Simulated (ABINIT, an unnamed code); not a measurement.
# LiBH4 (F-43m): changed settings of a GW run in ABINIT, part 2 of 2

Aim: change inputs of a GW run on LiBH4 (F-43m) and see what moves.

ABINIT 10.8.3.22 (patched build); PBEsol and many-body steps on it, plane waves. Known limits of the many-body steps: not at the basis limit; coarse k mesh.

So far. Step 2 (Screening, 4×4×4 mesh, 61 bands, screening to 141.5 eV): Local fields lower ε∞ by 11 %. On a Γ-centred mesh this coarse the value itself is usually too large, while a short band sum pulls it down. Step 3 (Base): The gap on the mesh goes from 5.99 eV to 8.45 eV, a correction of +2.46 eV.

### Step 4. Smaller part of the screening matrix

Level of this step: G0W0 on PBEsol, plane waves, norm-conserving pseudopotentials (ABINIT).

run.abi reads:

```
acell 3*1.0 Angstrom
rprim 
  0.000000000000 2.855319000000 2.855319000000
  2.855319000000 0.000000000000 2.855319000000
  2.855319000000 2.855319000000 -0.000000000000
ntypat 3
znucl 3 5 1
natom 6
typat 1 2 3 3 3 3
xred 
  0.000000000000 0.000000000000 0.000000000000
  0.500000000000 0.500000000000 0.500000000000
  0.376786667500 0.376786667500 0.376786667500
  0.869639997500 0.376786667500 0.376786667500
  0.376786667500 0.376786667500 0.869639997500
  0.376786667500 0.869639997500 0.376786667500
pp_dirpath "pseudos"
pseudos "Li.upf, B.upf, H.upf"
ecut 34
ngkpt 4 4 4
nshiftk 1
shiftk 0 0 0
kptopt 1
chksymbreak 0
istwfk *1
occopt 1
irdwfk 1
optdriver 4
nband 61
gwcalctyp 0
ecutsigx 34
symsigma 1
nkptgw 2
kptgw 
  0.0000000000 0.0000000000 0.0000000000
  0.5000000000 0.0000000000 0.0000000000
bdgw 
  3 9
  4 8
ecuteps 2.6
irdscr 1
ppmodel 1
indata_prefix "in"
outdata_prefix "out"
tmpdata_prefix "tmp"
```

Launch:

```bash
$ abinit run.abi > log
```

Log:

```text
.Version 10.8.3.22 of ABINIT. v10.8.2 released Aug 2026.

 Symmetries : space group F-4 3 m (#216); Bravais cF (face-center cubic)
[... echo of the input left out ...]
== DATASET  1 ==================================================================
-   mpi_nproc: 1, omp_nthreads: -1 (-1 if OMP is not activated)

--- !DatasetInfo
iteration_state: {dtset: 1, }
dimensions: {natom: 6, nkpt: 8, mband: 61, nsppol: 1, nspinor: 1, nspden: 1, mpw: 2996, }
cutoff_energies: {ecut:  34.0, pawecutdg:  -1.0, }
electrons: {nelect:   1.00000000E+01, charge:   0.00000000E+00, occopt:   1.00000000E+00, tsmear:   1.00000000E-02, }

 SIGMA: Calculation of the GW corrections

 Based on a program developped by R.W. Godby, V. Olevano, G. Onida, and L. Reining.
 Incorporated in ABINIT by V. Olevano, G.-M. Rignanese, and M. Torrent.
.Using double precision arithmetic ; gwpc =  8

[... cell and pseudopotentials left out ...]
--------------------------------------------------------------------------------

 ==== K-mesh for the wavefunctions ====
 Number of points in the irreducible wedge :     8
[... list of points left out ...]
 Together with 24 symmetry operations and time-reversal symmetry
 yields    64 points in the full Brillouin Zone.

 ==== Q-mesh for screening function ====
 Number of points in the irreducible wedge :     8
[... list of points left out ...]
 Together with 24 symmetry operations and time-reversal symmetry
 yields    64 points in the full Brillouin Zone.

 vcoul_init : cutoff-mode = AUXILIARY_FUNCTION
 q-points for optical limit:   1
     1)      0.000010    0.000020    0.000030
 setmesh: FFT mesh size selected  =    45x   45x   45
          total number of points  =        91125

 Number of electrons calculated from density =   10.0000; Expected =   10.0000
[...]
number of omega for Sigma on real axis              0
 max omega for Sigma on real axis  [eV]           0.00
 zcut for avoiding poles [eV]                     0.10

 EPSILON^-1 parameters (SCR file):
 dimension of the eps^-1 matrix on file            169
 dimension of the eps^-1 matrix used                59
 number of plane-waves for wavefunctions          2975
 number of bands                                    61
 number of q-points in IBZ                           8
 number of frequencies                               2
 number of real frequencies                          1
 number of imag frequencies                          1

 matrix elements of self-energy operator (all in [eV])

 Perturbative Calculation

--- !SelfEnergy_ee
iteration_state: {dtset: 1, }
kpoint     : [   0.000,    0.000,    0.000, ]
spin       : 1
KS_gap     :    7.219
QP_gap     :    9.753
Delta_QP_KS:    2.534
data: !SigmaeeData |
     Band     E0 <VxcDFT>   SigX SigC(E0)      Z dSigC/dE  Sig(E)    E-E0       E
        3  -1.929 -12.774 -16.783   2.324   0.804  -0.244 -14.128  -1.354  -3.283
        4  -1.929 -12.774 -16.783   2.324   0.804  -0.244 -14.128  -1.354  -3.283
        5  -1.929 -12.774 -16.783   2.324   0.804  -0.244 -14.128  -1.354  -3.283
[...]
--- !SelfEnergy_ee
iteration_state: {dtset: 1, }
kpoint     : [   0.500,    0.000,    0.000, ]
spin       : 1
KS_gap     :    6.297
QP_gap     :    8.697
Delta_QP_KS:    2.400
data: !SigmaeeData |
     Band     E0 <VxcDFT>   SigX SigC(E0)      Z dSigC/dE  Sig(E)    E-E0       E
[...]
7   6.420  -7.795  -3.007  -3.411   0.841  -0.189  -6.636   1.159   7.579
        8   6.420  -7.795  -3.007  -3.411   0.841  -0.189  -6.636   1.159   7.579

== END DATASET(S) ==============================================================
================================================================================

 -outvars: echo values of variables after computation  --------
           etotal      0.0000000000E+00
            nband          61
             nkpt           8
          spgroup         216
 [... the other variables as echoed above ...]

 Calculation completed.
```

Numbers from this step:

- G0W0 gap on the points computed: 8.358 eV
- starting gap on the mesh: 5.992 eV
- k of the valence top: 0, 0, 0
- k of the conduction bottom: 0.5, 0, 0
- Z at the valence top: 0.804
- Z at the conduction bottom: 0.839
- least direct G0W0 gap on the computed points: 8.697 eV

### Step 5. Exchange cutoff of one hartree

run.abi, as its differences from that of step 4:

```diff
@@ -30,3 +30,3 @@
 gwcalctyp 0
-ecutsigx 34
+ecutsigx 1
 symsigma 1
@@ -39,3 +39,3 @@
   4 8
-ecuteps 2.6
+ecuteps 5.2
 irdscr 1
```

Launch:

```bash
$ abinit run.abi > log
```

Log:

```text
.Version 10.8.3.22 of ABINIT. v10.8.2 released Aug 2026.

 Symmetries : space group F-4 3 m (#216); Bravais cF (face-center cubic)
[... echo of the input left out ...]
== DATASET  1 ==================================================================
-   mpi_nproc: 1, omp_nthreads: -1 (-1 if OMP is not activated)

--- !DatasetInfo
iteration_state: {dtset: 1, }
dimensions: {natom: 6, nkpt: 8, mband: 61, nsppol: 1, nspinor: 1, nspden: 1, mpw: 2996, }
cutoff_energies: {ecut:  34.0, pawecutdg:  -1.0, }
electrons: {nelect:   1.00000000E+01, charge:   0.00000000E+00, occopt:   1.00000000E+00, tsmear:   1.00000000E-02, }

 SIGMA: Calculation of the GW corrections

 Based on a program developped by R.W. Godby, V. Olevano, G. Onida, and L. Reining.
 Incorporated in ABINIT by V. Olevano, G.-M. Rignanese, and M. Torrent.
.Using double precision arithmetic ; gwpc =  8

[... cell and pseudopotentials left out ...]
--------------------------------------------------------------------------------

 ==== K-mesh for the wavefunctions ====
 Number of points in the irreducible wedge :     8
[... list of points left out ...]
 Together with 24 symmetry operations and time-reversal symmetry
 yields    64 points in the full Brillouin Zone.

 ==== Q-mesh for screening function ====
 Number of points in the irreducible wedge :     8
[... list of points left out ...]
 Together with 24 symmetry operations and time-reversal symmetry
 yields    64 points in the full Brillouin Zone.

 vcoul_init : cutoff-mode = AUXILIARY_FUNCTION
 q-points for optical limit:   1
     1)      0.000010    0.000020    0.000030
 setmesh: FFT mesh size selected  =    24x   24x   24
          total number of points  =        13824

 Number of electrons calculated from density =   10.0000; Expected =   10.0000
[...]
number of omega for Sigma on real axis              0
 max omega for Sigma on real axis  [eV]           0.00
 zcut for avoiding poles [eV]                     0.10

 EPSILON^-1 parameters (SCR file):
 dimension of the eps^-1 matrix on file            169
 dimension of the eps^-1 matrix used                15
 number of plane-waves for wavefunctions          2975
 number of bands                                    61
 number of q-points in IBZ                           8
 number of frequencies                               2
 number of real frequencies                          1
 number of imag frequencies                          1

 matrix elements of self-energy operator (all in [eV])

 Perturbative Calculation

--- !SelfEnergy_ee
iteration_state: {dtset: 1, }
kpoint     : [   0.000,    0.000,    0.000, ]
spin       : 1
KS_gap     :    7.219
QP_gap     :    9.408
Delta_QP_KS:    2.189
data: !SigmaeeData |
     Band     E0 <VxcDFT>   SigX SigC(E0)      Z dSigC/dE  Sig(E)    E-E0       E
        3  -1.929 -12.774 -14.326   2.502   0.824  -0.213 -11.991   0.784  -1.146
        4  -1.929 -12.774 -14.326   2.502   0.824  -0.213 -11.991   0.784  -1.146
        5  -1.929 -12.774 -14.326   2.502   0.824  -0.213 -11.991   0.784  -1.146
[...]
--- !SelfEnergy_ee
iteration_state: {dtset: 1, }
kpoint     : [   0.500,    0.000,    0.000, ]
spin       : 1
KS_gap     :    6.297
QP_gap     :    7.706
Delta_QP_KS:    1.409
data: !SigmaeeData |
     Band     E0 <VxcDFT>   SigX SigC(E0)      Z dSigC/dE  Sig(E)    E-E0       E
[...]
7   6.420  -7.795  -2.281  -3.328   0.844  -0.185  -5.950   1.845   8.265
        8   6.420  -7.795  -2.281  -3.328   0.844  -0.185  -5.950   1.845   8.265

== END DATASET(S) ==============================================================
================================================================================

 -outvars: echo values of variables after computation  --------
           etotal      0.0000000000E+00
            nband          61
             nkpt           8
          spgroup         216
 [... the other variables as echoed above ...]

 Calculation completed.
```

The run ended normally, though the input holds a fault or crude settings.

The fault put into this input: exchange cutoff of one hartree. It printed a gap of 7.25 eV, an artefact of the input.

### Step 6. Side by side

```
                                 run   mesh  bands  screening cutoff (eV)  DFT gap (eV)  gap on the mesh (eV)  direct (eV)  ε∞ used
                                base  4×4×4     61                  141.5         5.992                 8.454        8.789     2.90
smaller part of the screening matrix  4×4×4     61                   70.7         5.992                 8.358        8.697     2.90
```

### Step 7. Summary of results

```yaml
base: 8.454 eV
smaller_part_of_the_screening_matrix: 8.358 eV
known_limits: not at the basis limit; coarse k mesh
```

Smaller part of the screening matrix: −0.096 eV against base (keys changed: ecuteps). Bands and cutoff are finite, so the gap is not at the basis limit. The miss can reach some tenths of an eV and take either sign; the mesh is an error of its own. In the G0W0 runs levels were corrected at 2 k points alone, so a gap called «on the mesh» is the least over those, and an edge elsewhere would be missed. The 4×4×4 mesh is coarse for this cell, which bears on the long-range parts of exchange and screening.

[Paths, hosts, dates, memory and timing lines, banners, echoed tables and standing remarks are left out of the program output.]

[Logs are printed without paths, hosts, clocks, repeated set-up lines and the standing remarks that a program may print on its own settings, such as how far it seeks lower states.]

[Runs of the session that timed out or met a known fault of the program may be left out.]

[Hosts, paths, dates, database ids (printed as entryN), source tags and the programs' standing remarks are cut or masked in the printed files.]

[G0W0 gaps are taken among the corrected bands and points alone; a level outside them can change the order at an edge.]

[Where the unnamed code stands beside ABINIT at settings called matched, ABINIT's density can come from a denser mesh and the files from another edition; pairs whose starting gaps differed by over 0.03 eV were left out, so agreement reads better than it is.]
